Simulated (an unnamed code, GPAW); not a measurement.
# Accuracy in the optics of Ga2SeS (model structure)

Aim: to see which settings the spectrum of Ga2SeS (model structure) depends on. The cell was made here by substitution or stacking, whether or not such a phase is known. The cell is first relaxed with the unnamed code.

Method: DFT, PBE, plane-wave PAW (GPAW data sets), scalar-relativistic, RPA, optical limit, in GPAW 26.7.0.

Report form: the programs' logs are mostly left out.

### Step 1. Set-up

The cell holds 4 atoms: 1 Se, 2 Ga and 1 S. Cell: a = 3.669 Å, b = 3.669 Å, c = 33.025 Å, α = 90.0°, β = 90.0°, γ = 60.0°. The Se of the upper face replaced by S in a single layer of GaSe. Vacuum lies along c. The height across the vacuum is the one that the program set for its solve, not the one typed.

### Step 2. Relaxation

The structure was built or cut out here, so it is relaxed before any spectrum is computed.

This step: DFT, PBE, plane-wave PAW, default files, scalar-relativistic, relaxation (unnamed code).

Contents of input.yaml:

```yaml
crystal:
  lattice:
    - [3.6689089687, -2.9e-09, 0.0]
    - [1.8344544869, 3.1773683697, 0.0]
    - [0.0, 0.0, 20.74487116]
  atoms:
    - { symbol: Se, position: [0.6666666667, 0.6666666667, 0.38882735] }
    - { symbol: Ga, position: [0.0, 0.0, 0.44290587] }
    - { symbol: Ga, position: [0.0, 0.0, 0.5570461] }
    - { symbol: S, position: [0.6666666667, 0.6666666667, 0.61117265] }
  periodic: [true, true, false]
kpoints:
  mp_grid: { grid: [7, 7, 1] }
scf:
  occupations: { method: fermi_dirac, width: 0.05 }
hamiltonian:
  xc: pbe
output:
  forces: true
  stress: true
relax:
  f_tol: 0.02
  max_steps: 50
  cell: {}
```

Launch:

```bash
dft run input.yaml --threads 1 --pin off --max-ram 4096MiB --backend cpu --events-out ev --progress --plain --runs-dir out
```

It took 33 s on 1 thread of Arm Neoverse V2, shared host; peak memory 0.5 GiB.

With the open boundary the program solves in a cell lengthened to 33.0 Å along the normal; volumes below are of that cell.

Relaxation path:

```csv
step,energy less that of the first step (eV),largest force component (eV/Å),volume (Å³)
1,0.0000,1.2130,384.99
2,-0.1188,0.2130,391.89
3,-0.1231,0.0492,395.18
4,-0.1235,0.0050,396.25
5*,-0.1240,0.0049,396.25
```

Relaxation steps marked * repeat the geometry before them on a plane-wave basis chosen anew for their cell, so energy and pressure can jump there.

The run keeps the 6 symmetry operations that it works with, so distortions that break them were not tested.

```csv
cell as run,before,after,change
a (Å),3.669,3.722,+1.5 %
b (Å),3.669,3.722,+1.5 %
```

The atoms that moved most (Å, along periodic axes as changes of fractional coordinates times the final cell, across vacuum about the mean position):

```csv
atom,dx,dy,dz,length
Se1,0.000,0.000,-0.099,0.099
Ga3,0.000,0.000,0.095,0.095
S4,0.000,0.000,0.012,0.012
Ga2,0.000,0.000,-0.008,0.008
```

Final coordinates:

```xyz
4
Lattice="3.7222 0.0000 0.0000 1.8611 3.2235 0.0000 0.0000 0.0000 33.0250" Properties=species:S:1:pos:R:3
Se    3.7222    2.1490    7.9673
Ga    0.0000    0.0000    9.1799
Ga    0.0000    0.0000   11.6504
S     3.7222    2.1490   12.6912
```

The relaxation ends with a largest force component of 0.0049 eV/Å.

### Step 3. Ground state

The self-consistent density comes first; it also tells whether there is a gap, which decides the occupations and the need for a Drude term.

This step: DFT, PBE, plane-wave PAW (GPAW data sets), scalar-relativistic, ground state (GPAW 26.7.0).

The cell differs from the one that the last finished run ended in (c 33.025 → 20.745 Å).

Contents of gs.py:

```python
from ase import Atoms
from ase.dft.bandgap import bandgap
from gpaw import GPAW, PW, FermiDirac

atoms = Atoms(['Se', 'Ga', 'Ga', 'S'],
              cell=[[3.722175888718, -0.000000002972, 0.000000000000],
                    [1.861087946933, 3.223498875498, 0.000000000000],
                    [0.000000000000, 0.000000000000, 20.744871160000]],
              scaled_positions=[[0.666666666667, 0.666666666667, 0.386144436000],
                                [1.000000000000, 1.000000000000, 0.444594312800],
                                [1.000000000000, 1.000000000000, 0.563685269900],
                                [0.666666666667, 0.666666666667, 0.613855564000]],
              pbc=[True, True, False])
atoms.calc = GPAW(mode=PW(450), xc='PBE', kpts={'size': (7, 7, 1), 'gamma': True},
                  occupations=FermiDirac(0.05), maxiter=150, txt='gs.txt')
print('energy (eV)', atoms.get_potential_energy())
print('Fermi level (eV)', atoms.calc.get_fermi_level())
print('valence electrons', atoms.calc.get_number_of_electrons())
print('gap (eV)', bandgap(atoms.calc, output=None)[0])
print('direct gap (eV)', bandgap(atoms.calc, direct=True, output=None)[0])
atoms.calc.write('gs.gpw')
```

Launch:

```bash
OMP_NUM_THREADS=1 python gs.py
```

Numbers from this step:

```
energy                 : -15.85 eV
Fermi energy           : -1.306 eV
gap on the k-mesh      : 2.032 eV
direct gap on the mesh : 2.144 eV
electrons              : 18
```

There is a gap, 2.03 eV on this mesh (points off the mesh can give less), so no carriers' term is needed.

### Step 4. Bands for the response

The response needs many more empty bands than the density does.

This step: DFT, PBE, plane-wave PAW (GPAW data sets), scalar-relativistic, bands at fixed density (GPAW 26.7.0).

Contents of nscf.py:

```python
from ase.dft.bandgap import bandgap
from gpaw import GPAW, FermiDirac

calc = GPAW('gs.gpw').fixed_density(kpts={'size': (24, 24, 1), 'gamma': True}, nbands=59, convergence={'bands': 53},
                                    occupations=FermiDirac(0.001), txt='nscf.txt')
print('gap (eV)', bandgap(calc, output=None)[0])
print('direct gap (eV)', bandgap(calc, direct=True, output=None)[0])
print('top band over the Fermi level (eV)', min(calc.get_eigenvalues(kpt=k)[52] for k in range(len(calc.get_ibz_k_points()))) - calc.get_fermi_level())
calc.write('full.gpw', mode='all')
```

Launch:

```bash
OMP_NUM_THREADS=1 python nscf.py
```

This step gave:

* gap on the k-mesh: 2.027 eV

### Step 5. Dielectric function, RPA

Local fields let the induced charge screen the field inside the cell, which as a rule lowers ε, most along directions where the density is uneven.

This step: DFT, PBE, plane-wave PAW (GPAW data sets), scalar-relativistic, RPA, optical limit (GPAW 26.7.0).

Contents of df.py:

```python
from gpaw.response.df import DielectricFunction

df = DielectricFunction('full.gpw', frequencies={'type': 'nonlinear', 'domega0': 0.03, 'omega2': 8},
                        ecut=50,
                        eta=0.2,
                        nbands=53,
                        truncation='2D',
                        txt='df.txt')
for direction in ['x', 'z']:
    df.get_polarizability(xc='RPA', direction=direction, filename=f'df_{direction}.csv')
```

Launch:

```bash
OMP_NUM_THREADS=1 python df.py
```

Numbers from this step:

```
static polarisability along x : 3.736 Å
strongest absorbance peak     : 4.784 eV
peak absorbance               : 19.52 %
```

Values under the direct gap are tails of Lorentzian lines. The absorbance of the free sheet, E ∥ x by photon energy; read off at these points:

```csv
photon energy (eV),"absorbance of the free sheet, E ∥ x (%)"
0.0,0
1.0,0.0480
2.0,0.366
3.0,2.80
4.0,12.7
4.8,19.5
5.0,18.6
6.0,13.8
7.0,14.0
8.0,10.4
9.0,7.95
10.0,7.36
11.0,5.59
12.0,5.13
13.0,3.82
14.0,2.97
15.0,2.87
16.0,2.76
17.0,2.73
```

The absorbance of the free sheet, E ∥ x has its highest peak at 4.79 eV. 

### Step 6. Fewer bands

The geometry of step 5 again, with the band count changed.

How many empty bands does the window need?

df.py, as its differences from that of step 5:

```diff
@@ -5,6 +5,6 @@
                         eta=0.2,
-                        nbands=53,
+                        nbands=23,
                         truncation='2D',
                         txt='df.txt')
-for direction in ['x', 'z']:
+for direction in ['x']:
     df.get_polarizability(xc='RPA', direction=direction, filename=f'df_{direction}.csv')
```

Launch:

```bash
OMP_NUM_THREADS=1 python df.py
```

This step gave:

* static polarisability along x: 3.704 Å
* strongest absorbance peak: 4.783 eV
* peak absorbance: 19.28 %

The runs together. Table of absorbance of the free sheet by photon energy; read off at these points:

```csv
photon energy (eV),base run (%),fewer bands (%)
0.0,0,0
1.0,0.0480,0.0478
2.0,0.366,0.365
3.0,2.80,2.79
4.0,12.7,12.6
4.8,19.5,19.2
5.0,18.6,18.4
6.0,13.8,-
7.0,14.0,-
8.0,10.4,-
9.0,7.95,-
10.0,7.36,-
11.0,5.59,-
12.0,5.13,-
13.0,3.82,-
14.0,2.97,-
15.0,2.87,-
16.0,2.76,-
17.0,2.73,-
```

The static polarisability goes from 3.74 to 3.70 Å.

### Step 7. Broadening, 0.02 eV

Only the lines' width or shape changes, not the transitions.

df.py, as its differences from that of step 6:

```diff
@@ -4,4 +4,4 @@
                         ecut=50,
-                        eta=0.2,
-                        nbands=23,
+                        eta=0.02,
+                        nbands=53,
                         truncation='2D',
```

Launch:

```bash
OMP_NUM_THREADS=1 python df.py
```

Read-outs, printed or worked out from the files:

- static polarisability along x: 3.743 Å

The sum runs over mesh points 0.08 Å⁻¹ apart with no interpolation, so peaks are partly noise of the mesh and static values carry its error.

The absorbance of the free sheet has structure finer than the step of the table below, so its rows give means over 0.5 eV, whole bins alone (the curve runs from 0 to 17.7 eV). Peaks (eV: height): base run 4.79: 19.5; broadening, 0.02 eV 4.33: 27.9, 4.75: 28.4, 5.17: 25.7, 6.55: 18.8, 6.87: 16.1, 10.10: 9.12.

The runs together. Table of absorbance of the free sheet by photon energy; means over each step:

```csv
photon energy (eV),base run (%),"broadening, 0.02 eV (%)"
0.5,0.0119,0.00120
1.0,0.0498,0.00502
1.5,0.137,0.0140
2.0,0.402,0.0759
2.5,1.25,0.995
3.0,2.92,2.25
3.5,6.46,6.11
4.0,12.7,13.3
4.5,18.0,20.0
5.0,18.8,21.1
5.5,16.0,15.9
6.0,13.9,13.0
6.5,14.6,15.4
7.0,14.0,14.3
7.5,12.9,13.5
8.0,10.5,10.1
8.5,9.35,9.32
9.0,7.95,7.48
9.5,7.00,6.41
10.0,7.23,7.32
10.5,6.88,6.92
11.0,5.65,5.09
11.5,5.18,5.03
12.0,5.14,5.10
12.5,4.65,4.50
13.0,3.85,3.63
13.5,3.35,3.05
14.0,2.98,2.73
14.5,2.79,2.51
15.0,2.84,2.75
15.5,2.75,2.57
16.0,2.75,2.64
16.5,2.71,2.59
17.0,2.69,2.69
```

The static polarisability stays at 3.74 Å.

### Step 8. Local-field cutoff, 20 eV

Local fields come from the short-wavelength part of the response; the cutoff sets how many plane waves describe it.

Contents of df.py:

```python
from gpaw.response.df import DielectricFunction

df = DielectricFunction('full.gpw', frequencies={'type': 'nonlinear', 'domega0': 0.03, 'omega2': 8},
                        ecut=20,
                        eta=0.2,
                        nbands=53,
                        truncation='2D',
                        txt='df.txt')
for direction in ['z']:
    df.get_polarizability(xc='RPA', direction=direction, filename=f'df_{direction}.csv')
```

Launch:

```bash
OMP_NUM_THREADS=1 python df.py
```

The local-field cutoff is low, so local fields may not be converged.

The runs together. Im polarisability per area against photon energy; read off at these points:

```csv
photon energy (eV),base run (Å),"local-field cutoff, 20 eV (Å)"
0,0,0
1,0.00155,0.00151
2,0.00608,0.00579
3,0.0185,0.0173
4,0.0320,0.0316
5,0.0696,0.0691
6,0.0817,0.0775
7,0.0914,0.0834
8,0.104,0.0975
9,0.164,0.155
10,0.308,0.301
11,0.218,0.211
12,0.356,0.349
13,0.446,0.432
14,0.649,0.669
15,0.950,0.998
16,1.23,1.23
17,1.43,1.41
```

### Step 9. Result

Missteps, static runs and runs along another axis are left out of this table.

The series side by side:

```csv
no.,run,static polarisability along x (Å)
1,"dielectric function, RPA",3.736
2,fewer bands,3.704
3,"broadening, 0.02 eV (k not converged)",3.743
```

### Step 10. Outcome

```
static polarisability along x : 3.74 Å
strongest absorbance peak     : 4.78 eV
peak absorbance               : 19.5 %
```

**Reading.** The static polarisability changes by under 1 % in “fewer bands” and “broadening, 0.02 eV”. In the base run the highest peak of the absorbance is 19.5 % of normally incident light, at 4.78 eV (E ∥ x, up to 18 eV). Excitons and phonon-assisted transitions are missing; PBE gaps are as a rule too small, which pulls the onset down and the polarisability up. The sum runs over mesh points, so small or evenly spaced maxima can still be ripples of the mesh. The curves end at 18 eV, about where the summed bands run out. GPAW gives the polarisability directly, with the Coulomb interaction cut off across the sheet.

[Machine, clock and banner lines and Python warnings are left out of the logs.]

[Logs are printed without paths, hosts, clocks, repeated set-up lines and the standing remarks that a program may print on its own settings, such as how far it seeks lower states.]

[Hosts, paths, dates, database ids (printed as entryN), source tags and the programs' standing remarks are cut or masked in the printed files.]
